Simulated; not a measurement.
## Collinear magnetic orders of Mn2As

Aim: find out whether Mn2As carries moments, and which collinear order costs least.

Calculated with an electronic-structure code; PBE; plane-wave spin-polarised DFT, collinear, PAW, self-consistent single point; PAW set soft_1.

### 1. Starting point

Symmetry: P4/nmm, No. 129, tetragonal system. The conventional cell has a = 3.769 Å, b = 3.769 Å, c = 6.278 Å, α = 90.00°, β = 90.00°, γ = 90.00°. Nearest to Mn lie 4 As at 2.51 Å and 8 Mn at 2.67 to 2.80 Å. Mn has 5 As at 2.54 to 2.70 Å and 4 Mn at 2.80 Å nearest. As has 9 Mn at 2.51 to 2.70 Å nearest. Farther neighbours are not listed.

### 2. Start 1: ferro ++++

A self-consistent run from these starting moments shows which magnetic state they lead to.

All moments start parallel, the simplest order.

input.yaml

```yaml
crystal:
  lattice:
    - [3.769, 0.0, 0.0]
    - [0.0, 3.769, 0.0]
    - [0.0, 0.0, 6.278]
  atoms:
    - { symbol: Mn, position: [0.0, 0.0, 0.0], spin: 3.5 }
    - { symbol: Mn, position: [0.5, 0.5, 0.0], spin: 3.5 }
    - { symbol: Mn, position: [0.5, 0.0, 0.67], spin: 3.5 }
    - { symbol: Mn, position: [0.0, 0.5, 0.33], spin: 3.5 }
    - { symbol: As, position: [0.5, 0.0, 0.265] }
    - { symbol: As, position: [0.0, 0.5, 0.735] }
magnetization:
  spin_polarized: true
kpoints:
  mp_grid: { grid: [8, 8, 8] }
hamiltonian:
  xc: pbe
  pseudopotentials: { kind: paw, paw: { folder: soft_1 } }
scf:
  occupations: { method: fermi_dirac, width: 0.05 }
  lower_state_search: "off"
checkpoint:
  write: ground.run
  compress: false
  write_wavefunctions: false
  write_every: 100000
output:
  write_density: true
  write_potential: true
  elf: true
  volumetric_format: npy
```

Launch:

```
dft run input.yaml --threads 4 --pin off --max-ram 15360MiB --backend cpu --events-out ev --progress --plain --runs-dir out
```

Numbers of over 12 decimals in the logs are rounded to 6 here.

What it wrote:

```text
Engine: dft, aarch64-unknown-linux-gnu
Pseudopotentials: kind: paw
Pseudopotential: Mn, paw, valence charge 15, recommended cutoff 420 eV (normal), soft_1/Mn.paw
Pseudopotential: As, paw, valence charge 15, recommended cutoff 420 eV (normal), soft_1/As.paw
Functional definition: PBE
  parameter kappa = 0.804
  parameter beta = 0.066725
  exchange = pbe_x(kappa = kappa, mu = beta*pi^2/3)
  correlation = pbe_c(beta = beta)
Crystal: 6 atoms, lattice volume = 89.181 Å³
Basis set: ecut = 420 eV, 1733 PW (Γ)
Bands: 63, of which v1, the nominal top of the filled ones, is band 45 counted from 1 (44 counted from 0)
Symmetry: 16 space group operations
Space group: P4/nmm (ITA 129), of the structure as read, at distance tolerance 4.5e-5 Å
Magnetic group: BNS 129.411 (UNI 1071), of the structure as read, at distance tolerance 4.5e-5 Å
k-points: 75 of 512
Non-local potential: Mn, projectors of the file, l = 0: 3, l = 1: 2, l = 2: 3, l = 3: 1
Non-local potential: As, projectors of the file, l = 0: 2, l = 1: 2, l = 2: 3, l = 3: 1
PAW form: soft (Blöchl's): semilocal exchange-correlation on the pseudo side does not see the compensation charge
PAW one-centre angular grid: Mn, 590 points (default); XC on 64 Gauss nodes
PAW one-centre angular grid: As, 590 points (default); XC on 64 Gauss nodes
Initial density: superposition of atomic densities (chi_scale 0.1, normalization cell, long waves kept (reshape's long-wave potential 0.05 eV rms))
Starting moments: Σ|m| = 14 μB on 4 of 6 sites
Initial wavefunctions: pseudopotential atomic-orbital guess
Functional: x = pbe(κ = 0.804, μ = 0.219515), c = pbe(β = 0.066725)
SCF iter   1: F=—  HF=-25312.978499 eV  |F-HF|=—  |Δ(HF+E_count)|=         —  Δρ=1.34e-1 (↑6.04e-2 ↓1.34e-1)  dr2=5.24e1  dr2_m=2.17e0  M=11.062 μB ∫|m|=11.979 μB  β_m=0.30  ethr=3.10e-3  ⟨swp⟩=5.7  Hψ=31502  notcnv=0  defer=3
preconditioner: auto → Kerker (q_TF=auto, 2.732 Å⁻¹)  [metal: Δε(μ)=0.004 eV  Ē_g=8.068 eV  σ=0.050 eV  W_gap=0.02  n_scr=36 (ndim 8)  ℏωp=24.2 eV  f_vac=0.000  D(μ)=7.12/eV (n_scr^D=74)]
spin=Collinear: Kerker preconditioning applied to the charge; magnetization (m = ρ↑ − ρ↓) channel mixes plain (no charge-response kernel on spin).
SCF iter   2: F=—  HF=-25310.116413 eV  |F-HF|=—  |Δ(HF+E_count)|=    2.86e0  Δρ=8.11e-2 (↑8.11e-2 ↓6.53e-2)  dr2=1.32e1  dr2_m=1.33e0  M=10.774 μB ∫|m|=11.601 μB  β_m=0.30  ethr=3.10e-3  ⟨swp⟩=3.0  Hψ=20535  notcnv=0  defer=934
Mixer restart at iter 2: flushing history
spin-set hold released at iteration 2 (the charge has settled, or the pull on large starting moments outlasts its swing): the magnetisation degrees of freedom join the quasi-Newton model from the next iteration; the mixer history was flushed
SCF iter   3: F=—  HF=-25309.663335 eV  |F-HF|=—  |Δ(HF+E_count)|=   4.53e-1  Δρ=7.69e-2 (↑3.98e-2 ↓7.69e-2)  dr2=2.43e1  dr2_m=6.51e-1  M=11.021 μB ∫|m|=11.833 μB  β_m=0.26  ethr=3.10e-3  ⟨swp⟩=2.8  Hψ=18751  notcnv=0  defer=922
SCF iter   4: F=—  HF=-25308.802351 eV  |F-HF|=—  |Δ(HF+E_count)|=   8.61e-1  Δρ=3.42e-2 (↑3.42e-2 ↓2.92e-2)  dr2=3.00e0  dr2_m=5.73e-1  M=10.938 μB ∫|m|=11.784 μB  β_m=0.11  ethr=3.10e-3  ⟨swp⟩=2.3  Hψ=12521  notcnv=0  defer=906
SCF iter   5: F=—  HF=-25308.619705 eV  |F-HF|=—  |Δ(HF+E_count)|=   1.83e-1  Δρ=2.85e-2 (↑2.85e-2 ↓2.55e-2)  dr2=2.24e0  dr2_m=4.13e-1  M=10.875 μB ∫|m|=11.729 μB  β_m=0.16  ethr=3.10e-3  ⟨swp⟩=2.0  Hψ=11662  notcnv=0  defer=901
SCF iter   6: F=—  HF=-25308.355613 eV  |F-HF|=—  |Δ(HF+E_count)|=   2.64e-1  Δρ=2.03e-2 (↑2.03e-2 ↓1.38e-2)  dr2=8.08e-1  dr2_m=1.78e-1  M=10.716 μB ∫|m|=11.555 μB  β_m=0.33  ethr=2.49e-3  ⟨swp⟩=2.0  Hψ=10162  notcnv=0  defer=901
SCF iter   7: F=—  HF=-25308.241719 eV  |F-HF|=—  |Δ(HF+E_count)|=   1.14e-1  Δρ=5.51e-3 (↑5.51e-3 ↓2.55e-3)  dr2=6.67e-2  dr2_m=3.44e-3  M=10.518 μB ∫|m|=11.316 μB  β_m=0.48  ethr=8.98e-4  ⟨swp⟩=2.7  Hψ=14522  notcnv=0  defer=881
SCF iter   8: F=—  HF=-25308.225814 eV  |F-HF|=—  |Δ(HF+E_count)|=   1.59e-2  Δρ=1.81e-3 (↑1.52e-3 ↓1.81e-3)  dr2=2.08e-2  dr2_m=7.23e-4  M=10.514 μB ∫|m|=11.292 μB  β_m=0.59  ethr=7.41e-5  ⟨swp⟩=2.0  Hψ=12255  notcnv=0  defer=878
SCF iter   9: F=—  HF=-25308.225312 eV  |F-HF|=—  |Δ(HF+E_count)|=   5.02e-4  Δρ=1.92e-3 (↑1.92e-3 ↓1.55e-3)  dr2=1.56e-2  dr2_m=1.53e-4  M=10.502 μB ∫|m|=11.274 μB  β_m=0.74  ethr=2.31e-5  ⟨swp⟩=1.5  Hψ=9356  notcnv=0  defer=878
SCF iter  10: F=—  HF=-25308.224895 eV  |F-HF|=—  |Δ(HF+E_count)|=   4.17e-4  Δρ=5.98e-4 (↑5.98e-4 ↓4.03e-4)  dr2=3.13e-4  dr2_m=1.54e-4  M=10.494 μB ∫|m|=11.261 μB  β_m=0.87  ethr=1.73e-5  ⟨swp⟩=2.0  Hψ=10273  notcnv=0  defer=878
SCF iter  11: F=—  HF=-25308.224981 eV  |F-HF|=—  |Δ(HF+E_count)|=   8.58e-5  Δρ=2.51e-4 (↑1.74e-4 ↓2.51e-4)  dr2=5.86e-5  dr2_m=2.73e-5  M=10.492 μB ∫|m|=11.258 μB  β_m=0.94  ethr=3.47e-7  ⟨swp⟩=2.3  Hψ=12813  notcnv=0  defer=878
SCF iter  12: F=—  HF=-25308.224995 eV  |F-HF|=—  |Δ(HF+E_count)|=   1.43e-5  Δρ=2.34e-4 (↑2.34e-4 ↓1.14e-4)  dr2=1.32e-4  dr2_m=3.25e-6  M=10.491 μB ∫|m|=11.257 μB  β_m=0.82  ethr=6.51e-8  ⟨swp⟩=2.0  Hψ=14677  notcnv=0  defer=878
SCF iter  13: F=—  HF=-25308.224984 eV  |F-HF|=—  |Δ(HF+E_count)|=   1.08e-5  Δρ=3.46e-5 (↑3.04e-5 ↓3.46e-5)  dr2=1.77e-6  dr2_m=4.84e-7  M=10.491 μB ∫|m|=11.257 μB  β_m=0.85  ethr=6.51e-8  ⟨swp⟩=2.0  Hψ=12864  notcnv=0  defer=878
SCF iter  14: F=—  HF=-25308.224985 eV  |F-HF|=—  |Δ(HF+E_count)|=   2.78e-7  Δρ=4.05e-5 (↑4.05e-5 ↓1.95e-5)  dr2=4.18e-6  dr2_m=1.27e-7  M=10.491 μB ∫|m|=11.258 μB  β_m=0.85  ethr=1.96e-9  ⟨swp⟩=2.0  Hψ=12961  notcnv=0  defer=878
SCF iter  15: F=—  HF=-25308.224984 eV  |F-HF|=—  |Δ(HF+E_count)|=   2.93e-7  Δρ=1.83e-5 (↑1.83e-5 ↓1.48e-5)  dr2=1.39e-6  dr2_m=1.03e-8  M=10.491 μB ∫|m|=11.258 μB  β_m=0.71  ethr=1.96e-9  ⟨swp⟩=2.0  Hψ=12918  notcnv=0  defer=878
SCF iter  16: F=—  HF=-25308.224984 eV  |F-HF|=—  |Δ(HF+E_count)|=   6.77e-8  Δρ=8.77e-6 (↑7.53e-6 ↓8.77e-6)  dr2=2.51e-7  dr2_m=3.18e-9  M=10.491 μB ∫|m|=11.258 μB  β_m=0.77  ethr=1.55e-9  ⟨swp⟩=1.4  Hψ=8723  notcnv=0  defer=878
SCF iter  17: F=-25308.224984 eV  HF=-25308.224984 eV  |F-HF|=9.07e-9  |Δ(HF+E_count)|=   1.22e-8  Δρ=1.97e-6 (↑1.97e-6 ↓1.77e-6)  dr2=9.68e-9  dr2_m=4.85e-10  M=10.491 μB ∫|m|=11.258 μB  ethr=1.11e-10  ⟨swp⟩=8.3  Hψ=27928  notcnv=0
SCF 1 converged in 17 iterations: F = -25308.224984 eV  dr2 = 9.68e-9
  greatest PAW one-centre occupation: 1.000 electrons in one spin orbital (limit 2), on the Mn atom at site 3 (counted from 0), in its partial waves of l = 1
SCF converged after 17 iterations
Magnetization: 10.4913 μB (50.2457 up, 39.7543 down)
Absolute magnetization: 11.2547 μB (∫|ρ↑−ρ↓|, with the PAW one-centre terms)
Spin contamination: 0.2362 ħ² per cell (⟨S²⟩ above its minimum at these occupations)
Per-site moments (μB) at R_I (Å): [(1.971567, 1.036938), (1.971567, 1.036938), (3.236841, 1.048818), (3.236841, 1.048818375), (-0.105379, 1.036938), (-0.105379, 1.036938)]
Free energy (F): -25308.224984 eV
Harris-Foulkes:  -25308.224984 eV  (|F-HF|=9.07e-9)
Internal energy: -25308.190171 eV  (E = F + TS)
E sigma→0 (E₀):  -25308.207578 eV
Entropy (-TS):   -0.034813 eV (-5.802 meV/atom)
Fermi energy:    14.924851 eV
--- Per-component energies (eV) ---
  E_band       = -1292.518730
  E_kinetic    = 1467.716057
  E_local      = -12135.936488  (includes V_loc(G=0)·N_el)
  E_nonlocal   = 1065.502829
  E_hartree    = 5330.271376
  E_xc         = -575.550533
  E_vxc        = -703.513011  (∫ρ·V_xc dr)
  E_paw        = -9349.719518  (= ΣΔE_a)
  E_vpaw       = -1646.831714  (= ΣTr[D̂ρ^β])
  E_aug_tail   = 0.000384  (compensation charges beyond the density's cutoff)
  E_ewald      = -11110.474279
  E_smearing   = -0.034813  (= −TS)
  E_closure    = 0.000000  (closes the sum)
  Σ components = -25308.224984   (vs F -25308.224984, Δ=0.00e0)
--- Band table (eV; the first three rows and the last of 150) ---
  k-point 0 ↑: bands = [... 41 lower, 12.7723, 12.7829, 13.4713, 13.8411, 13.8411, 14.2804, 14.3352, 14.3352, ... 14 higher]
  k-point 1 ↑: bands = [... 41 lower, 12.6704, 12.8753, 13.4265, 13.7493, 13.7493, 14.2905, 14.4243, 14.4870, ... 14 higher]
  k-point 2 ↑: bands = [... 41 lower, 12.5685, 12.9527, 13.3015, 13.5859, 13.5859, 14.3139, 14.4240, 14.8082, ... 14 higher]
  k-point 74 ↓: bands = [... 41 lower, 15.7976, 15.8313, 15.8313, 16.1282, 16.1282, 16.7093, 16.7093, 16.7553, ... 14 higher]
```

Wall time 27 s (4 threads of Arm Neoverse V1, shared host); peak memory 0.82 GiB.

In the SCF lines HF is the Harris–Foulkes energy and dr2 the Hartree energy of the density residual, in eV; the loop may stop once dr2 is under the threshold and the program's other checks hold. Hψ counts applications of the Hamiltonian.

Site moment by atom:

```tsv
atom	site moment (μB)
Mn1	1.97
Mn2	1.97
Mn3	3.24
Mn4	3.24
As5	-0.11
As6	-0.11
```

The run ends ferromagnetic, with moments up to 3.24 μB.

Spin density in the ac plane at fractional y = 0.000, with atoms of Mn and As within 0.2 Å of it.

Values in e/Å³, 23 rows by 14 columns, each cell a mean:
```
2.8 1.8 0.7 0.2 0.0 0.0 0.0 0.0 0.0 0.0 0.1 0.3 0.9 2.0
1.0 0.7 0.3 0.1 0.0 0.0 0.0 0.0 0.0 0.0 0.0 0.1 0.4 0.8
0.2 0.2 0.1 0.0 0.0 0.0 0.0 0.0 0.0 0.0 0.0 0.0 0.1 0.2
0.0 0.0 0.0 0.0 0.0 0.0 0.1 0.1 0.1 0.0 0.0 0.0 0.0 0.0
0.0 0.0 0.0 0.0 0.1 0.2 0.3 0.4 0.3 0.1 0.1 0.0 0.0 0.0
0.0 0.0 0.0 0.1 0.2 0.6 1.5 1.9 1.2 0.4 0.2 0.0 0.0 0.0
0.0 0.0 0.0 0.1 0.4 1.4 3.8 5.0 3.0 1.0 0.3 0.1 0.0 0.0
0.0 0.0 0.0 0.1 0.4 1.6 4.6 6.2 3.6 1.1 0.3 0.1 0.0 0.0
0.0 0.0 0.0 0.1 0.3 0.9 2.3 3.0 1.8 0.6 0.2 0.1 0.0 0.0
0.0 0.0 0.0 0.1 0.1 0.3 0.7 0.9 0.6 0.3 0.1 0.0 0.0 0.0
0.0 0.0 0.0 0.0 0.0 0.1 0.2 0.2 0.1 0.1 0.0 0.0 0.0 0.0
0.0 0.0 0.0 0.0 0.0 0.0 0.0 0.0 0.0 0.0 0.0 0.0 0.0 0.0
0.0 0.0 0.0 0.0 0.0 0.0 0.0 0.0 0.0 0.0 0.0 0.0 0.0 0.0
0.0 0.0 0.0 0.0 0.0 0.0 0.0 0.0 0.0 0.0 0.0 0.0 0.0 0.0
0.0 0.0 0.0 0.0 0.0 0.0 0.0 0.0 0.0 0.0 0.0 0.0 0.0 0.0
0.0 0.0 0.0 0.0 0.0 0.0 0.0 0.0 0.0 0.0 0.0 0.0 0.0 0.0
0.0 0.0 0.0 0.0 0.0 0.0 0.0 0.0 0.0 0.0 0.0 0.0 0.0 0.0
0.0 0.0 0.0 0.0 0.0 0.0 0.0 0.0 0.0 0.0 0.0 0.0 0.0 0.0
0.0 0.0 0.0 0.0 0.0 0.0 0.0 0.0 0.0 0.0 0.0 0.0 0.0 0.0
0.1 0.1 0.1 0.0 0.0 0.0 0.0 0.0 0.0 0.0 0.0 0.0 0.1 0.1
0.7 0.5 0.2 0.1 0.0 0.0 0.0 0.0 0.0 0.0 0.0 0.1 0.3 0.5
2.3 1.5 0.6 0.2 0.1 0.0 0.0 0.0 0.0 0.0 0.1 0.3 0.8 1.7
4.0 2.4 0.9 0.2 0.1 0.0 0.0 0.0 0.0 0.0 0.1 0.4 1.2 2.8
```
Columns run along a (3.8 Å), rows up along c (6.3 Å). Atoms in or near the plane, at fractional coordinates: Mn at (0.00, 0.00), Mn at (0.50, 0.67), As at (0.50, 0.26).

Valence density in the ac plane at fractional y = 0.000, with atoms of Mn and As within 0.2 Å of it. It is the smooth field of the valence electrons, not physical close to the nuclei.

Ten steps, logarithmic in the rise over the least value, from '0' (0 e/Å³) to '9' (39 e/Å³), each cell a mean:
```
87520000001257
65310000000135
32100000000112
11000011100001
00001123211000
00002466531000
00012588752000
00013689852000
00002577641000
00001345421000
00000112110000
00000011100000
00000111110000
00001122211000
00011245421000
00012578741100
00012699842100
00012589742100
10111245421111
21111122211112
54211111111134
87411000001257
98521000001368
```
Columns run along a (3.8 Å), rows up along c (6.3 Å). Atoms in or near the plane, at fractional coordinates: Mn at (0.00, 0.00), Mn at (0.50, 0.67), As at (0.50, 0.26).

ELF in the ac plane at fractional y = 0.000, with atoms of Mn and As within 0.2 Å of it. It is the smooth field of the valence electrons, not physical close to the nuclei.

Ten even steps from '_' (0.08) to '@' (0.78), each cell a mean:
```
@@##==....::----::::..::++%%
**++::....::------::....--++
--::....::::::::::::::....::
......::::....__....::::....
....::::....::::::....::::..
::::......==****++--......::
......__::**%%@@%%++::__....
________--**@@@@%%++::______
________::++##%%**==..______
________..::======::..______
______..................____
____..::--------------::..__
____::==**##########++--..__
__..--**##%%%%%%%%%%##++::..
__..==**####++++**####**--..
..::++####==..__..++##**==::
::--++##**--______==##**==::
::::++####==____..++##**==::
....--**##**==--==**##++::..
::....--************++::....
++==::..--++******++--..::==
%%##==....--======::..::++##
@@%%++....::----::..__::**@@
```
Columns run along a (3.8 Å), rows up along c (6.3 Å). Atoms in or near the plane, at fractional coordinates: Mn at (0.00, 0.00), Mn at (0.50, 0.67), As at (0.50, 0.26).

### 3. Order 2, typed as antiferro +−+−

Opposed moments come next; the k mesh has the same density, so that energies compare.

input.yaml, the sections that differ from step 2:

```yaml
crystal:
  lattice:
    - [3.769, 0.0, 0.0]
    - [0.0, 3.769, 0.0]
    - [0.0, 0.0, 6.278]
  atoms:
    - { symbol: Mn, position: [0.0, 0.0, 0.0], spin: 3.5 }
    - { symbol: Mn, position: [0.5, 0.5, 0.0], spin: -3.5 }
    - { symbol: Mn, position: [0.5, 0.0, 0.67], spin: 3.5 }
    - { symbol: Mn, position: [0.0, 0.5, 0.33], spin: -3.5 }
    - { symbol: As, position: [0.5, 0.0, 0.265] }
    - { symbol: As, position: [0.0, 0.5, 0.735] }
# magnetization, kpoints, hamiltonian, scf, checkpoint: as in step 2
# output: removed
```

What it wrote:

```text
[...]
Crystal: 6 atoms, lattice volume = 89.181 Å³
Basis set: ecut = 420 eV, 1733 PW (Γ)
Bands: 63, of which v1, the nominal top of the filled ones, is band 45 counted from 1 (44 counted from 0)
Symmetry: 4 space group operations
[...]
k-points: 125 of 512 (time reversal used)
[...]
Starting moments: Σ|m| = 14 μB on 4 of 6 sites
Starting magnetic order: antiferromagnet; an inversion exchanges its spin sublattices: spin-degenerate at every k-point
[...]
SCF iter   1: F=—  HF=-25312.849675 eV  |F-HF|=—  |Δ(HF+E_count)|=         —  Δρ=1.07e-1 (↑1.07e-1 ↓1.07e-1)  dr2=5.34e1  dr2_m=2.64e0  M=0.000 μB ∫|m|=12.301 μB  β_m=0.30  ethr=3.10e-3  ⟨swp⟩=5.3  Hψ=52948  notcnv=0  defer=240
[...]
SCF iter  21: F=-25308.302517 eV  HF=-25308.302517 eV  |F-HF|=5.43e-8  |Δ(HF+E_count)|=   2.75e-8  Δρ=4.68e-6 (↑4.19e-6 ↓4.68e-6)  dr2=7.79e-8  dr2_m=3.31e-9  M=0.000 μB ∫|m|=12.019 μB  ethr=1.11e-10  ⟨swp⟩=2.0  Hψ=41962  notcnv=0
SCF 1 converged in 21 iterations: F = -25308.302517 eV  dr2 = 7.79e-8
[...]
SCF converged after 21 iterations
Magnetization: 0.0000 μB (45.0000 up, 45.0000 down)
Absolute magnetization: 12.0230 μB (∫|ρ↑−ρ↓|, with the PAW one-centre terms)
[...]
Per-site moments (μB) at R_I (Å): [(2.175198, 1.036938), (-2.175184, 1.036938), (3.359269, 1.048818), (-3.359267, 1.048818375), (-0.00715124, 1.036938), (0.00715042, 1.036938)]
Free energy (F): -25308.302517 eV
[...]
Internal energy: -25308.259546 eV  (E = F + TS)
E sigma→0 (E₀):  -25308.281031 eV
Entropy (-TS):   -0.042971 eV (-7.162 meV/atom)
Fermi energy:    15.088225 eV
[...]
```

Elapsed: 71 s, on 4 threads; peak memory 1.1 GiB.

Site moment by atom:

```tsv
atom	site moment (μB)
Mn1	2.18
Mn2	-2.18
Mn3	3.36
Mn4	-3.36
As5	-0.01
As6	0.01
```

The run ends antiferromagnetic, with moments up to 3.36 μB, 12.9 meV an atom below the first run in free energy.

### 4. Run 3 (antiferro q=(0,0,1/2) +−−++−−+)

Wavevectors q are in fractions of the reciprocal vectors of the first cell as typed.

The cell is doubled to 12 atoms to hold this order.

input.yaml, the sections that differ from step 3:

```yaml
crystal:
  lattice:
    - [3.769, 0.0, 0.0]
    - [0.0, 3.769, 0.0]
    - [0.0, 0.0, 12.556]
  atoms:
    - { symbol: Mn, position: [0.0, 0.0, 0.0], spin: 3.5 }
    - { symbol: Mn, position: [0.0, 0.0, 0.5], spin: -3.5 }
    - { symbol: Mn, position: [0.5, 0.5, 0.0], spin: -3.5 }
    - { symbol: Mn, position: [0.5, 0.5, 0.5], spin: 3.5 }
    - { symbol: Mn, position: [0.5, 0.0, 0.335], spin: 3.5 }
    - { symbol: Mn, position: [0.5, 0.0, 0.835], spin: -3.5 }
    - { symbol: Mn, position: [0.0, 0.5, 0.165], spin: -3.5 }
    - { symbol: Mn, position: [0.0, 0.5, 0.665], spin: 3.5 }
    - { symbol: As, position: [0.5, 0.0, 0.1325] }
    - { symbol: As, position: [0.5, 0.0, 0.6325] }
    - { symbol: As, position: [0.0, 0.5, 0.3675] }
    - { symbol: As, position: [0.0, 0.5, 0.8675] }
kpoints:
  mp_grid: { grid: [8, 8, 4] }
# magnetization, hamiltonian, scf, checkpoint: as in step 3
```

What it wrote:

```text
[...]
Crystal: 12 atoms, lattice volume = 178.363 Å³
Basis set: ecut = 420 eV, 3449 PW (Γ)
Bands: 125, of which v1, the nominal top of the filled ones, is band 90 counted from 1 (89 counted from 0)
Symmetry: 8 space group operations
[...]
k-points: 45 of 256 (time reversal used)
[...]
Starting moments: Σ|m| = 28 μB on 8 of 12 sites
[...]
k-point 0 ↑: bands = [... 86 lower, 14.2574, 14.3915, 14.5007, 15.5831, 15.6274, 15.6988, 15.7263, 15.7803, ... 31 higher]
  k-point 1 ↑: bands = [... 86 lower, 14.2466, 14.3908, 14.4966, 15.5833, 15.6361, 15.6985, 15.7197, 15.7741, ... 31 higher]
  k-point 2 ↑: bands = [... 86 lower, 14.2723, 14.3900, 14.4927, 15.5836, 15.6465, 15.6983, 15.7115, 15.7484, ... 31 higher]
  k-point 44 ↓: bands = [... 86 lower, 13.7237, 13.7237, 14.0150, 14.0150, 15.3809, 15.3809, 15.6738, 15.6738, ... 31 higher]
[key lines of the parts left out:]
SCF converged after 67 iterations
Magnetization: 0.0000 μB (90.0000 up, 90.0000 down)
Free energy (F): -50617.340472 eV
Fermi energy:    14.996528 eV
```

Elapsed: 12 min, on 4 threads; peak memory 3.2 GiB; 47 min of CPU time.

Site moment by atom:

```tsv
atom	site moment (μB)
Mn1	1.95
Mn2	-1.95
Mn3	1.95
Mn4	-1.95
Mn5	3.43
Mn6	-3.43
Mn7	-3.43
Mn8	3.43
As9	-0.05
As10	0.05
As11	0.05
As12	-0.05
```

The run ends antiferromagnetic, with moments up to 3.43 μB; some typed moments turned over, 74.2 meV an atom below the first run in free energy.

[end of part 1 of 2]

[Logs and program files are shortened in this print: banners, set-up blocks, solver, clock and traceback lines can be left out without a mark of their own.]

[Logs are printed without paths, hosts, clocks, repeated set-up lines and the standing remarks that a program may print on its own settings, such as how far it seeks lower states.]

[Hosts, paths, dates, database ids (printed as entryN), source tags and the programs' standing remarks are cut or masked in the printed files.]

[Where a cell is said to come from a database of computed structures, the database is the Materials Project.]
